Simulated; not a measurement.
# Ru_Al in Al2O3 (R-3c), charge +2, part 3 of 3

One charge state (+2) of a substitutional impurity in Al2O3 (R-3c), run in a cell of 80 host atoms with 1 Al taken out and 1 Ru put in.

Plane-wave PAW DFT, PBEsol; relaxation and single points of a defect supercell at fixed charge in a uniform background.

So far. Step 2 (Relaxing the atoms, PBEsol): After 60 cycles the residual stands at 0.014, against 0.014 at cycle 31 and a least value of 1.0e-5. The cap of 60 cycles in the input ended the loop.

## Step 4: Levels and charges at this geometry

Level of this step: plane-wave PAW DFT, PBEsol; single point of a charged defect supercell on the structure relaxed with PBEsol; PAW set soft_1.

Defect states can disperse in a cell of this size, so the energy is taken again at a 2×2×2 shifted mesh, on the relaxed structure. This run also reports how far each state near the gap is spread, and the spin density at the nuclei.

The sampling is now a 2×2×2 shifted mesh.

qp2_M1.point/input.yaml reads:

```yaml
crystal:
  checkpoint: "../qp2_M1.relax_smeared.run"
  host: checkpoint
total_charge: 2
basis:
  ecutwfc: 420
  xc_grid: 2
hamiltonian:
  xc: pbesol
  pseudopotentials: { kind: paw, paw: { folder: soft_1 }, xc_functional: pbe }
kpoints:
  mp_grid: { grid: [2, 2, 2], shift: [0.5, 0.5, 0.5] }
magnetization:
  spin_polarized: true
  initial_magnetization: 1
  spin_locking: { lock_magnetization: hard }
scf:
  occupations: { method: fermi_dirac, width: 0.01 }
  max_iter: 60
output:
  forces: true
  eigenvalues: true
  charged_corrections:
    epsilon: [3.29, 3.29, 3.26]
    static_epsilon: [9.66, 9.66, 11.75]
    defect_position: [0.426023, 0.426023, 0.426023]
  eigenstates: { localisation: true }
  populations: true
  efg: {}
checkpoint:
  read: "../qp2_M1.relax_smeared.run"
  write: "../qp2_M1.point.run"
  compress: false
  write_wavefunctions: false
  write_every: 100000
```

Launch:

```bash
$ dft run input.yaml --threads 4 --pin off --max-ram 15073MiB --backend cpu --events-out ev --progress --plain --runs-dir out
```

Numbers of over 12 decimals in the logs are rounded to 6 here.

What it wrote:

```text
[...]
crystal.checkpoint: the structure is that of <dir>, a `relax` run, at its step 8: its result, under pbesol at a charge of 2 e; 80 atoms read, 1 with a starting moment; crystal.structure_sha256 for this input is
Ru: output.efg is read without spin–orbit coupling, which moves field gradients at and beside such atoms by some per cent and up to a factor of two; PAW files take it under magnetization.noncollinear and magnetization.spin_orbit
[...]
Crystal: 80 atoms, lattice volume = 684.717 Å³
Basis set: ecut = 420 eV, 13355 PW (Γ), exchange–correlation on 144×144×144 points (8 copies of the dense FFT grid, shifted against one another)
Bands: 278, of which v1, the nominal top of the filled ones, is band 198 counted from 1 (197 counted from 0)
Symmetry: 1 space group operations
[...]
k-points: 4 of 8 (time reversal used)
[...]
Stability of the state it starts from, as read at its close in the collinear treatment: not read negative (Ritz values of 1 − χ₀K, real part plus size of imaginary part, from 0.097 to 0.13, by its mixing steps under no symmetry); [...]
Starting moments: Σ|m| = 1 μB on 1 of 80 sites; this step starts from the density that it was given
[...]
iter 1 solved again at ethr=5.67e-7 eV; its pass at ethr=3.10e-3 eV (dr2=2.24e-3 eV) is discarded
[...]
SCF iter  17: F=-49134.878721 eV  HF=-49134.878721 eV  |F-HF|=1.31e-8  |Δ(HF+E_count)|=   1.85e-9  Δρ=1.01e-6 (↑1.01e-6 ↓9.47e-7)  dr2=1.82e-8  dr2_m=4.16e-10  M=1.000 μB ∫|m|=2.099 μB  ethr=4.70e-12  ⟨swp⟩=1.0  Hψ=7490  notcnv=0
SCF 1 converged in 17 iterations: F = -49134.878721 eV  dr2 = 1.82e-8
[...]
SCF converged after 17 iterations
[...]
Magnetization: 1.0000 μB (198.0000 up, 197.0000 down)
Absolute magnetization: 2.1925 μB (∫|ρ↑−ρ↓|, with the PAW one-centre terms)
[...]
Per-site moments (μB) at R_I (Å): [(0.000214296, 0.748143), (0.483225, 0.784226), (3.570839260760576e-5, 0.767173), [... 77 left out ...]
Free energy (F): -49134.878721 eV
[...]
Internal energy: -49134.878721 eV  (E = F + TS)
E sigma→0 (E₀):  -49134.878721 eV
Fermi energy:    8.642482 (↑ 8.555619, ↓ 8.723674) eV
[...]
--- Forces (eV/Å), atoms counted from 1 ---
  atom   1  Al     0.00095131     0.00357717     0.00715835
  atom   2  Ru    -0.01922220     0.00506679    -0.05422145
  [... 15 atoms left out ...]
  atom  18  O     -0.00237145     0.00754680    -0.00136729
  [... 1 atom left out ...]
  atom  20  O     -0.00075825    -0.00456949     0.03556631
  [... 4 atoms left out ...]
  atom  25  O     -0.00089781    -0.00042524     0.00135579
  atom  26  O      0.00592416    -0.01056213     0.02666799
  [... 6 atoms left out ...]
  atom  33  Al     0.00649258     0.00732115     0.02976622
  [... 13 atoms left out ...]
  atom  47  O      0.00626698     0.00001672    -0.01163924
  [... 1 atom left out ...]
  atom  49  O      0.01654080    -0.00071845     0.05038711
  [... 3 atoms left out ...]
  atom  53  Al    -0.00450949    -0.00756973     0.02493834
  [... 27 atoms left out ...]
  max |Σ_I F_I| component: 1.42e-5 eV/Å
--- PAW observables at the nuclei: V_zz in 10²¹ V/m², potentials from the cell's mean, atoms counted from 1 ---
  atom   1  Al V_zz =    +2.380705   η = 0.0022   by run symmetry: allowed
            electrostatic potential = -1231.457588 V   contact ρ = 10082.166880 e/Å³   contact ρ_s (e/Å³): all electrons +0.002401, valence +0.002786
  atom   2  Ru V_zz =    +4.573535   η = 0.5447   by run symmetry: allowed
[...]
atom  18  O  V_zz =    +4.859295   η = 0.9448   by run symmetry: allowed
[...]
atom  20  O  V_zz =    +4.851623   η = 0.4851   by run symmetry: allowed
[...]
atom  25  O  V_zz =    +4.865433   η = 0.9397   by run symmetry: allowed
[...]
atom  26  O  V_zz =    +4.722479   η = 0.5576   by run symmetry: allowed
[...]
atom  33  Al V_zz =    -0.969741   η = 0.3905   by run symmetry: allowed
[...]
atom  47  O  V_zz =    +4.891643   η = 0.9441   by run symmetry: allowed
[...]
atom  49  O  V_zz =    +4.707719   η = 0.3904   by run symmetry: allowed
[...]
atom  53  Al V_zz =    -0.996440   η = 0.3541   by run symmetry: allowed
[...]
F Makov-Payne    = n/a  (the rows are of the electrons' constant alone; dft place-levels tells what screens the charge)
[...]
--- Band table (eV; the first three rows and the last of 8) ---
[...]
[... further k-points left out ...]
--- Löwdin populations: 80 sites ---
  site symbol       q [e]    m [muB]
     0     Al      1.7365     0.0022
     1     Ru     14.4022     0.6617
  [... 15 atoms left out ...]
    17      O      6.6653     0.0923
  [... 1 atom left out ...]
    19      O      6.6135     0.0380
  [... 4 atoms left out ...]
    24      O      6.6644     0.0283
    25      O      6.6109     0.2222
  [... 6 atoms left out ...]
    32     Al      1.7463    -0.0053
  [... 13 atoms left out ...]
    46      O      6.6634    -0.0452
  [... 1 atom left out ...]
    48      O      6.6078    -0.0751
  [... 3 atoms left out ...]
    52     Al      1.7460     0.0051
  [... 27 atoms left out ...]
  spilling = 0.007546 (of n_electrons = 395.000000)
```

Elapsed: 3.5 min, on 4 threads of Arm Neoverse V2, shared host; peak memory 4.1 GiB; 14 min of CPU time.

Under PBEsol at a 2×2×2 shifted mesh the largest force component on this structure is 0.05 eV/Å.

From eigenstates.tsv, first k-point; energies on the run's zero. The participation number counts the atoms that a state is spread over, of 80; bands count from 0.

```
spin  band  energy (eV)  occupation  participation  largest share on  share
down   191        7.553        1.00           31.1               O27   0.06
down   192        7.564        1.00           38.5               O48   0.04
down   193        7.603        1.00           26.8               O19   0.06
down   194        7.724        1.00           44.3               O60   0.04
down   195        7.748        1.00           44.5               O37   0.04
down   196        8.470        1.00            3.6               Ru2   0.49
down   197        8.969        0.00            3.1               Ru2   0.55
down   198        9.051        0.00            3.0               Ru2   0.55
down   199       12.428        0.00            3.2               Ru2   0.53
down   200       12.474        0.00            3.2               Ru2   0.53
down   201       14.181        0.00           78.6               Al1   0.02
  up   192        7.561        1.00           38.3               O27   0.04
  up   193        7.601        1.00           26.6               O30   0.06
  up   194        7.716        1.00           43.9               O69   0.04
  up   195        7.745        1.00           44.1               O55   0.04
  up   196        8.230        1.00            4.7               Ru2   0.43
  up   197        8.284        1.00            4.2               Ru2   0.46
  up   198        8.799        0.00            3.2               Ru2   0.52
  up   199       12.216        0.00            3.3               Ru2   0.52
  up   200       12.246        0.00            3.3               Ru2   0.52
  up   201       14.172        0.00           78.6               Al1   0.02
  up   202       15.648        0.00           77.0               Al1   0.02
```

Under PBEsol at the first k-point of a 2×2×2 shifted mesh, the highest filled state is spin down, spread over 4 of 80 atoms, and the lowest empty one, 0.33 eV above it, is spin up, spread over 3 of 80 atoms.

Löwdin populations of the atoms near the centre, and their excess over far atoms of the same element, which can also hold differences between inequivalent host sites (the log counts sites from 0):

```
atom  distance from the centre (Å)  electrons  excess
 Ru2                          0.08     14.402       -
 O49                          1.87      6.608  -0.158
 O26                          1.87      6.611  -0.155
 O20                          1.87      6.613  -0.152
 O18                          2.02      6.665  -0.100
 O25                          2.02      6.664  -0.101
 O47                          2.02      6.663  -0.102
 Al1                          2.80      1.736   0.008
```

The largest moments in the atoms' spheres: Ru2 0.48, O26 0.18, O18 0.07, O49 -0.06, O47 -0.04, O20 0.03 μB.

Isotropic hyperfine couplings from the contact spin densities (Fermi contact term with core polarisation, no dipolar part), the largest:

```
atom  isotope  distance from the centre (Å)  contact spin density (e/Å³)  A (MHz)
 Ru2    101Ru                          0.08                        -1.44     49.1
Al63     27Al                          2.89                        0.110     19.0
Al33     27Al                          2.89                       -0.107    -18.5
Al53     27Al                          2.89                       0.0966     16.7
Al34     27Al                          3.56                       0.0494      8.5
Al54     27Al                          3.56                      -0.0447     -7.7
Al41     27Al                          3.29                       0.0441      7.6
 O26      17O                          1.87                       0.0815     -7.3
Al21     27Al                          3.28                       0.0381      6.6
Al64     27Al                          3.56                       0.0358      6.2
```

From the caveats of place-levels on the PBEsol run of this state at a 2×2×2 shifted mesh, each cut to its opening words:

- charge +2 (1 μB): it parts from the run that its charge is read beside by 2 carriers, of which the mean alone is read, by its potential at epsilon [3.29, 3.29, 3.26], taken for [...]

## Step 5: Summary of results

* charge: +2
* total moment: 1.00 μB, locked in the input
* energy over the lowest state of this charge, uncorrected: 0.41 eV
* energy gained in the first finished relaxation of this state as set up: 2.84 eV, from the randomly displaced start
* largest displacement from the ideal sites: 0.14 Å
* neighbours of Ru2: O 1.90, O 1.90, O 1.91, O 1.97, O 1.97, O 1.97 Å
* correction by place-levels, image charge and alignment (PBEsol): 1.46 eV
* move of Ru2 off its site: 0.07 Å
* highest filled state at the first k-point: spin down, spread over 4 of 80 atoms
* lowest empty state at the first k-point: 0.33 eV above it, spin up, spread over 3 of 80 atoms
* largest moment in an atom's sphere: 0.48 μB on Ru2
* largest contact hyperfine coupling: 49 MHz (101Ru, Ru2)

In words: At charge +2 the cell relaxes by 2.84 eV from its start (a figure that depends in part on that start) in its first finished relaxation; after the last one (PBEsol) atoms stand up to 0.14 Å from the ideal sites; at the first k-point the highest filled state is spread over 4 of 80 atoms and the lowest empty one lies 0.33 eV above it. place-levels (PBEsol) holds charge +2 at 3 μB (lowest) and 1 μB (0.40 eV over the lowest), and puts (+2/+1) at 0.82 eV above the valence top, with a gap of 6.04 eV. Another run of this charge, with another spin or start, lies 0.41 eV lower under PBEsol at a 2×2×2 shifted mesh, so this is not the ground state. The energy fell by 2.840 eV from the randomly displaced start; against the sites as typed, Al1 ends farthest off, by 0.14 Å, once the mean shift is taken out. Fixed occupations did not converge here, and a width of 0.01 eV did. What this leaves open: PBEsol makes the gap too small and tends to spread out bound carriers; spin–orbit coupling, which can matter with heavy atoms, is left out.

[Logs are printed without paths, hosts, clocks, repeated set-up lines and the standing remarks that a program may print on its own settings, such as how far it seeks lower states.]

[Hosts, paths, dates, database ids (printed as entryN), source tags and the programs' standing remarks are cut or masked in the printed files.]

[A defect's name tells the site on which it was built; relaxed atoms can leave that site.]

[For some hosts the program warned that the k-mesh of the response run may be too coarse for force constants and the static dielectric constant; such warnings are not shown here.]
